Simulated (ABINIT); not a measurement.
# Beyond one shot: TiO2 (Rutile), part 2 of 3

Wanted: G0W0 and self-consistent gaps of TiO2 (Rutile), with the cost of the cycles.

ABINIT 10.8.3; PBE and many-body steps on it, plane waves. Known limits of the many-body steps: not at the basis limit; coarse k mesh.

So far. Step 4 (G0W0): The gap on the mesh goes from 1.92 eV to 3.38 eV, a correction of +1.47 eV. Step 5 (evGW0, cycle 1): Against G0W0 in ABINIT (4×4×4 mesh, 92 bands, screening to 103.4 eV, Godby-Needs plasmon pole), the gap moves by +0.283 eV. This first cycle still uses the starting levels; it takes the full correction, at all points of the mesh, and its linearised value is 3.301 eV, which differs from the one-shot value, so the two runs differ in points or set-up as well.

## (6) evGW0, cycle 2

Level of this step: evGW0 on PBE, plane waves, norm-conserving pseudopotentials (ABINIT).

The corrected levels of the last cycle go back in.

The input, run.abi:

```
acell 3*1.0 Angstrom
rprim 
  4.592200000000 0.000000000000 0.000000000000
  0.000000000000 4.592200000000 0.000000000000
  0.000000000000 0.000000000000 2.957400000000
ntypat 2
znucl 22 8
natom 6
typat 1 1 2 2 2 2
xred 
  0.000000000000 0.000000000000 0.000000000000
  0.500000000000 0.500000000000 0.500000000000
  0.304960000000 0.304960000000 0.000000000000
  0.195040000000 0.804960000000 0.500000000000
  0.695040000000 0.695040000000 0.000000000000
  0.804960000000 0.195040000000 0.500000000000
pp_dirpath "pseudos"
pseudos "Ti.upf, O.upf"
ecut 38
ngkpt 4 4 4
nshiftk 1
shiftk 0 0 0
kptopt 1
chksymbreak 0
istwfk *1
occopt 1
irdwfk 1
optdriver 4
nband 92
gwcalctyp 10
ecutsigx 38
symsigma 1
nkptgw 18
kptgw 
  0.0000000000 0.0000000000 0.0000000000
  0.2500000000 0.0000000000 0.0000000000
  0.5000000000 0.0000000000 0.0000000000
  0.2500000000 0.2500000000 0.0000000000
  0.5000000000 0.2500000000 0.0000000000
  0.5000000000 0.5000000000 0.0000000000
  0.0000000000 0.0000000000 0.2500000000
  0.2500000000 0.0000000000 0.2500000000
  0.5000000000 0.0000000000 0.2500000000
  0.2500000000 0.2500000000 0.2500000000
  0.5000000000 0.2500000000 0.2500000000
  0.5000000000 0.5000000000 0.2500000000
  0.0000000000 0.0000000000 0.5000000000
  0.2500000000 0.0000000000 0.5000000000
  0.5000000000 0.0000000000 0.5000000000
  0.2500000000 0.2500000000 0.5000000000
  0.5000000000 0.2500000000 0.5000000000
  0.5000000000 0.5000000000 0.5000000000
bdgw 
  13 30
  13 30
  13 30
  13 30
  13 30
  13 30
  13 30
  13 30
  13 30
  13 30
  13 30
  13 30
  13 30
  13 30
  13 30
  13 30
  13 30
  13 30
ecuteps 3.8
irdscr 1
ppmodel 1
irdqps 1
indata_prefix "in"
outdata_prefix "out"
tmpdata_prefix "tmp"
```

Launch:

```sh
$ OMP_NUM_THREADS=1 mpirun -n 4 abinit run.abi > log
```

Log:

```text
.Version 10.8.3 of ABINIT. v10.8.2 released Aug 2026.

 Symmetries : space group P4_2/m n m (#136); Bravais tP (primitive tetrag.)
[... echo of the input left out ...]
== DATASET  1 ==================================================================
-   mpi_nproc: 4, omp_nthreads: 1 (-1 if OMP is not activated)

--- !DatasetInfo
iteration_state: {dtset: 1, }
dimensions: {natom: 6, nkpt: 18, mband: 92, nsppol: 1, nspinor: 1, nspden: 1, mpw: 4748, }
cutoff_energies: {ecut:  38.0, pawecutdg:  -1.0, }
[...]
.  kptgw no:  3; Maximum DeltaE = (  -0.013  -0.001) for band index: 15
[...]
.  kptgw no: 17; Maximum DeltaE = (   0.013   0.003) for band index: 18
.  kptgw no: 18; Maximum DeltaE = (  -0.014   0.001) for band index: 17

== END DATASET(S) ==============================================================
================================================================================

 -outvars: echo values of variables after computation  --------
           etotal      0.0000000000E+00
            nband          92
             nkpt          18
          spgroup         136
 [... the other variables as echoed above ...]

 Calculation completed.
```

Wall time 5.9 min (4 MPI ranks of Arm Neoverse V1, shared host); peak memory 2.6 GiB; 24 min of CPU time.

This step gave:

```
quasiparticle gap on the mesh                         : 3.611 eV
gap of the density functional on the mesh             : 1.917 eV
k of the valence top                                  : 0, 0, 0
k of the conduction bottom                            : 0.5, 0, 0.5
least direct quasiparticle gap on the computed points : 3.653 eV
```

Against the cycle before, the gap moves by −0.057 eV.

## (7) evGW0, cycle 3

run.abi is that of step 6.

Log:

```text
.Version 10.8.3 of ABINIT. v10.8.2 released Aug 2026.

 Symmetries : space group P4_2/m n m (#136); Bravais tP (primitive tetrag.)
[... echo of the input left out ...]
== DATASET  1 ==================================================================
-   mpi_nproc: 4, omp_nthreads: 1 (-1 if OMP is not activated)

--- !DatasetInfo
iteration_state: {dtset: 1, }
dimensions: {natom: 6, nkpt: 18, mband: 92, nsppol: 1, nspinor: 1, nspden: 1, mpw: 4748, }
cutoff_energies: {ecut:  38.0, pawecutdg:  -1.0, }
[...]
.  kptgw no:  3; Maximum DeltaE = (  -0.000   0.000) for band index:  2
[...]
.  kptgw no: 17; Maximum DeltaE = (   0.001  -0.000) for band index:  1
.  kptgw no: 18; Maximum DeltaE = (   0.004   0.000) for band index:  1

== END DATASET(S) ==============================================================
================================================================================

 -outvars: echo values of variables after computation  --------
           etotal      0.0000000000E+00
            nband          92
             nkpt          18
          spgroup         136
 [... the other variables as echoed above ...]

 Calculation completed.
```

Elapsed: 5.9 min, on 4 MPI ranks; peak memory 2.6 GiB; 24 min of CPU time.

This step gave:

* quasiparticle gap on the mesh: 3.600 eV
* gap of the density functional on the mesh: 1.917 eV
* k of the valence top: 0, 0, 0
* k of the conduction bottom: 0.5, 0, 0.5
* least direct quasiparticle gap on the computed points: 3.657 eV

Against the cycle before, the gap moves by −0.011 eV.

## (8) evGW0, cycle 4

run.abi is that of step 7.

Log:

```text
.Version 10.8.3 of ABINIT. v10.8.2 released Aug 2026.

 Symmetries : space group P4_2/m n m (#136); Bravais tP (primitive tetrag.)
[... echo of the input left out ...]
== DATASET  1 ==================================================================
-   mpi_nproc: 4, omp_nthreads: 1 (-1 if OMP is not activated)

--- !DatasetInfo
iteration_state: {dtset: 1, }
dimensions: {natom: 6, nkpt: 18, mband: 92, nsppol: 1, nspinor: 1, nspden: 1, mpw: 4748, }
cutoff_energies: {ecut:  38.0, pawecutdg:  -1.0, }
[...]
.  kptgw no:  3; Maximum DeltaE = (  -0.001   0.000) for band index:  5
[...]
.  kptgw no: 17; Maximum DeltaE = (  -0.000  -0.000) for band index:  1
.  kptgw no: 18; Maximum DeltaE = (  -0.001   0.000) for band index:  1

== END DATASET(S) ==============================================================
================================================================================

 -outvars: echo values of variables after computation  --------
           etotal      0.0000000000E+00
            nband          92
             nkpt          18
          spgroup         136
 [... the other variables as echoed above ...]

 Calculation completed.
```

Elapsed: 5.9 min, on 4 MPI ranks; peak memory 2.6 GiB; 24 min of CPU time.

This step gave:

| Quantity | Value |
| --- | --- |
| quasiparticle gap on the mesh | 3.605 eV |
| gap of the density functional on the mesh | 1.917 eV |
| k of the valence top | 0, 0, 0 |
| k of the conduction bottom | 0.5, 0, 0.5 |
| least direct quasiparticle gap on the computed points | 3.659 eV |

Against the cycle before, the gap moves by +0.005 eV.

## (9) Screening, 4×4×4 mesh, 92 bands, screening to 103.4 eV

This step: RPA screening on PBE, plane waves, norm-conserving pseudopotentials.

The input, run.abi:

```
acell 3*1.0 Angstrom
rprim 
  4.592200000000 0.000000000000 0.000000000000
  0.000000000000 4.592200000000 0.000000000000
  0.000000000000 0.000000000000 2.957400000000
ntypat 2
znucl 22 8
natom 6
typat 1 1 2 2 2 2
xred 
  0.000000000000 0.000000000000 0.000000000000
  0.500000000000 0.500000000000 0.500000000000
  0.304960000000 0.304960000000 0.000000000000
  0.195040000000 0.804960000000 0.500000000000
  0.695040000000 0.695040000000 0.000000000000
  0.804960000000 0.195040000000 0.500000000000
pp_dirpath "pseudos"
pseudos "Ti.upf, O.upf"
ecut 38
ngkpt 4 4 4
nshiftk 1
shiftk 0 0 0
kptopt 1
chksymbreak 0
istwfk *1
occopt 1
irdwfk 1
optdriver 3
nband 92
ecuteps 3.8
inclvkb 2
awtr 1
symchi 1
gwcalctyp 10
mbpt_sciss 1.897 eV
nqptdm 1
qptdm 
  0 0 0
indata_prefix "in"
outdata_prefix "out"
tmpdata_prefix "tmp"
```

Log:

```text
.Version 10.8.3 of ABINIT. v10.8.2 released Aug 2026.

 Symmetries : space group P4_2/m n m (#136); Bravais tP (primitive tetrag.)
[... echo of the input left out ...]
== DATASET  1 ==================================================================
-   mpi_nproc: 4, omp_nthreads: 1 (-1 if OMP is not activated)

--- !DatasetInfo
iteration_state: {dtset: 1, }
dimensions: {natom: 6, nkpt: 18, mband: 92, nsppol: 1, nspinor: 1, nspden: 1, mpw: 4748, }
cutoff_energies: {ecut:  38.0, pawecutdg:  -1.0, }
electrons: {nelect:   4.80000000E+01, charge:   0.00000000E+00, occopt:   1.00000000E+00, tsmear:   1.00000000E-02, }

 SCREENING: Calculation of the susceptibility and dielectric matrices

 Based on a program developped by R.W. Godby, V. Olevano, G. Onida, and L. Reining.
 Incorporated in ABINIT by V. Olevano, G.-M. Rignanese, and M. Torrent.
.Using double precision arithmetic ; gwpc =  8

[... cell and pseudopotentials left out ...]
--------------------------------------------------------------------------------

 ==== K-mesh for the wavefunctions ====
 Number of points in the irreducible wedge :    18
[... list of points left out ...]
 Together with 16 symmetry operations and time-reversal symmetry
 yields    64 points in the full Brillouin Zone.

 ==== Q-mesh for the screening function ====
 Number of points in the irreducible wedge :    18
[... list of points left out ...]
 Together with 16 symmetry operations and time-reversal symmetry
 yields    64 points in the full Brillouin Zone.

 setmesh: FFT mesh size selected  =    32x   32x   24
          total number of points  =        24576

 vcoul_init : cutoff-mode = AUXILIARY_FUNCTION
 q-points for optical limit:   1
     1)      0.000010    0.000020    0.000030

 Dielectric matrix will be calculated only for some
 selected q points provided by the user through the input variables
 nqptdm and qptdm

- screening: taking advantage of time-reversal symmetry
- Maximum band index for partially occupied states nbvw = 24
- Remaining bands to be divided among processors   nbcw = 68
- Number of bands treated by each node ~17

 rdqps: reading QP wavefunctions of the previous step
        looking for file in_QPS
 file not found, 1st iteration initialized with KS eigenelements

 screening : performing a first self-consistency
 update of the energies in W by a scissor operator
 applying a scissor operator of [eV] :   1.897

 Number of electrons calculated from density =   48.0000; Expected =   48.0000
 average of density, n =  0.114049
 r_s =    1.2792
 omega_plasma =   32.5763 [eV]

 calculating chi0 at frequencies [eV] :
  1    0.000000E+00    0.000000E+00
  2    0.000000E+00    3.257632E+01

--------------------------------------------------------------------------------
  q-point number  1        q = ( 0.000000, 0.000000, 0.000000) [r.l.u.]
--------------------------------------------------------------------------------
[... chi0 elements left out ...]
 For q-point:  0.000010 0.000020 0.000030
  dielectric constant =   6.5267
  dielectric constant without local fields =   6.7539

  Average fulfillment of the sum rule on Im[epsilon] for q-point    1 :     54.16  [%]
[... wings left out ...]
== END DATASET(S) ==============================================================
================================================================================

 -outvars: echo values of variables after computation  --------
           etotal      0.0000000000E+00
            nband          92
             nkpt          18
          spgroup         136
 [... the other variables as echoed above ...]

 Calculation completed.
```

The job ended after 31 s (4 MPI ranks; peak memory 1.7 GiB; 2.1 min of CPU time).

This step gave:

| Property | Result |
| --- | --- |
| ε∞ with local fields, on this mesh, along the program's q direction | 6.527 |
| the same without local fields | 6.754 |
| plasma frequency | 32.58 eV |
| plane waves in the screening matrix | 145 |

This screening uses the functional's bands under a rigid shift, the mean opening of the cycle before.

## (10) Screening, 4×4×4 mesh, 92 bands, screening to 103.4 eV

This step: RPA screening on PBE from quasiparticle energies, plane waves, norm-conserving pseudopotentials.

run.abi, as its differences from that of step 9:

```diff
@@ -33,7 +33,23 @@
 symchi 1
+irdqps 1
 gwcalctyp 10
-mbpt_sciss 1.897 eV
-nqptdm 1
+nqptdm 17
 qptdm 
-  0 0 0
+  0.2500000000 0.0000000000 0.0000000000
+  0.5000000000 0.0000000000 0.0000000000
+  0.2500000000 0.2500000000 0.0000000000
+  0.5000000000 0.2500000000 0.0000000000
+  0.5000000000 0.5000000000 0.0000000000
+  0.0000000000 0.0000000000 0.2500000000
+  0.2500000000 0.0000000000 0.2500000000
+  0.5000000000 0.0000000000 0.2500000000
+  0.2500000000 0.2500000000 0.2500000000
+  0.5000000000 0.2500000000 0.2500000000
+  0.5000000000 0.5000000000 0.2500000000
+  0.0000000000 0.0000000000 0.5000000000
+  0.2500000000 0.0000000000 0.5000000000
+  0.5000000000 0.0000000000 0.5000000000
+  0.2500000000 0.2500000000 0.5000000000
+  0.5000000000 0.2500000000 0.5000000000
+  0.5000000000 0.5000000000 0.5000000000
 indata_prefix "in"
```

The input, mrgscr.stdin:

```
2
merged
q0_SCR
out_SCR
1
```

Launch:

```sh
$ OMP_NUM_THREADS=1 mpirun -n 4 abinit run.abi > log; mrgscr < mrgscr.stdin
```

Log:

```text
.Version 10.8.3 of ABINIT. v10.8.2 released Aug 2026.

 Symmetries : space group P4_2/m n m (#136); Bravais tP (primitive tetrag.)
[... echo of the input left out ...]
== DATASET  1 ==================================================================
-   mpi_nproc: 4, omp_nthreads: 1 (-1 if OMP is not activated)

--- !DatasetInfo
iteration_state: {dtset: 1, }
dimensions: {natom: 6, nkpt: 18, mband: 92, nsppol: 1, nspinor: 1, nspden: 1, mpw: 4748, }
cutoff_energies: {ecut:  38.0, pawecutdg:  -1.0, }
[...]
q-point number  1        q = ( 0.250000, 0.000000, 0.000000) [r.l.u.]
--------------------------------------------------------------------------------
[... chi0 elements left out ...]
  Average fulfillment of the sum rule on Im[epsilon] for q-point    2 :     67.18  [%]

--------------------------------------------------------------------------------
  q-point number  2        q = ( 0.500000, 0.000000, 0.000000) [r.l.u.]
--------------------------------------------------------------------------------
[... chi0 elements left out ...]
  Average fulfillment of the sum rule on Im[epsilon] for q-point    3 :     61.52  [%]

 [... 15 further q-points ...]
```

Wall time 2.1 min (4 MPI ranks); peak memory 1.6 GiB; 8.5 min of CPU time.

This step gave:

| Item | Value |
| --- | --- |
| plasma frequency | 32.58 eV |
| plane waves in the screening matrix | 145 |

This screening reads the quasiparticle levels of the cycle before.

## (11) evGW, cycle 1

This step: evGW on PBE, plane waves, norm-conserving pseudopotentials.

run.abi, as its differences from that of step 10:

```diff
@@ -27,12 +27,10 @@
 irdwfk 1
-optdriver 3
+optdriver 4
 nband 92
-ecuteps 3.8
-inclvkb 2
-awtr 1
-symchi 1
-irdqps 1
 gwcalctyp 10
-nqptdm 17
-qptdm 
+ecutsigx 38
+symsigma 1
+nkptgw 18
+kptgw 
+  0.0000000000 0.0000000000 0.0000000000
   0.2500000000 0.0000000000 0.0000000000
@@ -54,2 +52,25 @@
   0.5000000000 0.5000000000 0.5000000000
+bdgw 
+  13 30
+  13 30
+  13 30
+  13 30
+  13 30
+  13 30
+  13 30
+  13 30
+  13 30
+  13 30
+  13 30
+  13 30
+  13 30
+  13 30
+  13 30
+  13 30
+  13 30
+  13 30
+ecuteps 3.8
+irdscr 1
+ppmodel 1
+irdqps 1
 indata_prefix "in"
```

Launch:

```sh
$ OMP_NUM_THREADS=1 mpirun -n 4 abinit run.abi > log
```

Log:

```text
.Version 10.8.3 of ABINIT. v10.8.2 released Aug 2026.

 Symmetries : space group P4_2/m n m (#136); Bravais tP (primitive tetrag.)
[... echo of the input left out ...]
== DATASET  1 ==================================================================
-   mpi_nproc: 4, omp_nthreads: 1 (-1 if OMP is not activated)

--- !DatasetInfo
iteration_state: {dtset: 1, }
dimensions: {natom: 6, nkpt: 18, mband: 92, nsppol: 1, nspinor: 1, nspden: 1, mpw: 4748, }
cutoff_energies: {ecut:  38.0, pawecutdg:  -1.0, }
[...]
.  kptgw no:  3; Maximum DeltaE = (  -0.168   0.000) for band index: 17
[...]
.  kptgw no: 17; Maximum DeltaE = (  -0.176  -0.004) for band index: 15
.  kptgw no: 18; Maximum DeltaE = (  -0.171   0.001) for band index:  3

== END DATASET(S) ==============================================================
================================================================================

 -outvars: echo values of variables after computation  --------
           etotal      0.0000000000E+00
            nband          92
             nkpt          18
          spgroup         136
 [... the other variables as echoed above ...]

 Calculation completed.
```

It took 5.9 min on 4 MPI ranks; peak memory 2.6 GiB; 24 min of CPU time.

This step gave:

```
quasiparticle gap on the mesh                         : 4.028 eV
gap of the density functional on the mesh             : 1.917 eV
k of the valence top                                  : 0, 0, 0
k of the conduction bottom                            : 0.5, 0, 0.5
least direct quasiparticle gap on the computed points : 4.085 eV
```

Against G0W0 in ABINIT (4×4×4 mesh, 92 bands, screening to 103.4 eV, Godby-Needs plasmon pole), the gap moves by +0.643 eV.

## (12) Screening, 4×4×4 mesh, 92 bands, screening to 103.4 eV

This step: RPA screening on PBE, plane waves, norm-conserving pseudopotentials.

The input, run.abi:

```
acell 3*1.0 Angstrom
rprim 
  4.592200000000 0.000000000000 0.000000000000
  0.000000000000 4.592200000000 0.000000000000
  0.000000000000 0.000000000000 2.957400000000
ntypat 2
znucl 22 8
natom 6
typat 1 1 2 2 2 2
xred 
  0.000000000000 0.000000000000 0.000000000000
  0.500000000000 0.500000000000 0.500000000000
  0.304960000000 0.304960000000 0.000000000000
  0.195040000000 0.804960000000 0.500000000000
  0.695040000000 0.695040000000 0.000000000000
  0.804960000000 0.195040000000 0.500000000000
pp_dirpath "pseudos"
pseudos "Ti.upf, O.upf"
ecut 38
ngkpt 4 4 4
nshiftk 1
shiftk 0 0 0
kptopt 1
chksymbreak 0
istwfk *1
occopt 1
irdwfk 1
optdriver 3
nband 92
ecuteps 3.8
inclvkb 2
awtr 1
symchi 1
gwcalctyp 10
mbpt_sciss 2.326 eV
nqptdm 1
qptdm 
  0 0 0
indata_prefix "in"
outdata_prefix "out"
tmpdata_prefix "tmp"
```

Log:

```text
.Version 10.8.3 of ABINIT. v10.8.2 released Aug 2026.

 Symmetries : space group P4_2/m n m (#136); Bravais tP (primitive tetrag.)
[... echo of the input left out ...]
== DATASET  1 ==================================================================
-   mpi_nproc: 4, omp_nthreads: 1 (-1 if OMP is not activated)

--- !DatasetInfo
iteration_state: {dtset: 1, }
dimensions: {natom: 6, nkpt: 18, mband: 92, nsppol: 1, nspinor: 1, nspden: 1, mpw: 4748, }
cutoff_energies: {ecut:  38.0, pawecutdg:  -1.0, }
[...]
[... chi0 elements left out ...]
 For q-point:  0.000010 0.000020 0.000030
  dielectric constant =   6.2215
  dielectric constant without local fields =   6.4335

  Average fulfillment of the sum rule on Im[epsilon] for q-point    1 :     54.97  [%]
[... wings left out ...]
== END DATASET(S) ==============================================================
================================================================================

 -outvars: echo values of variables after computation  --------
           etotal      0.0000000000E+00
            nband          92
             nkpt          18
          spgroup         136
 [... the other variables as echoed above ...]

 Calculation completed.
```

Elapsed: 31 s, on 4 MPI ranks; peak memory 1.7 GiB; 2.1 min of CPU time.

This step gave:

| Property | Result |
| --- | --- |
| ε∞ with local fields, on this mesh, along the program's q direction | 6.221 |
| the same without local fields | 6.434 |
| plasma frequency | 32.58 eV |
| plane waves in the screening matrix | 145 |

This screening uses the functional's bands under a rigid shift, the mean opening of the cycle before.

(Continued in part 3 of 3.)

[Paths, hosts, dates, memory and timing lines, banners, echoed tables and standing remarks are left out of the program output.]

[Logs are printed without paths, hosts, clocks, repeated set-up lines and the standing remarks that a program may print on its own settings, such as how far it seeks lower states.]

[Runs of the session that timed out or met a known fault of the program may be left out.]

[Hosts, paths, dates, database ids (printed as entryN), source tags and the programs' standing remarks are cut or masked in the printed files.]

[G0W0 gaps are taken among the corrected bands and points alone; a level outside them can change the order at an edge.]

[Where the unnamed code stands beside ABINIT at settings called matched, ABINIT's density can come from a denser mesh and the files from another edition; pairs whose starting gaps differed by over 0.03 eV were left out, so agreement reads better than it is.]
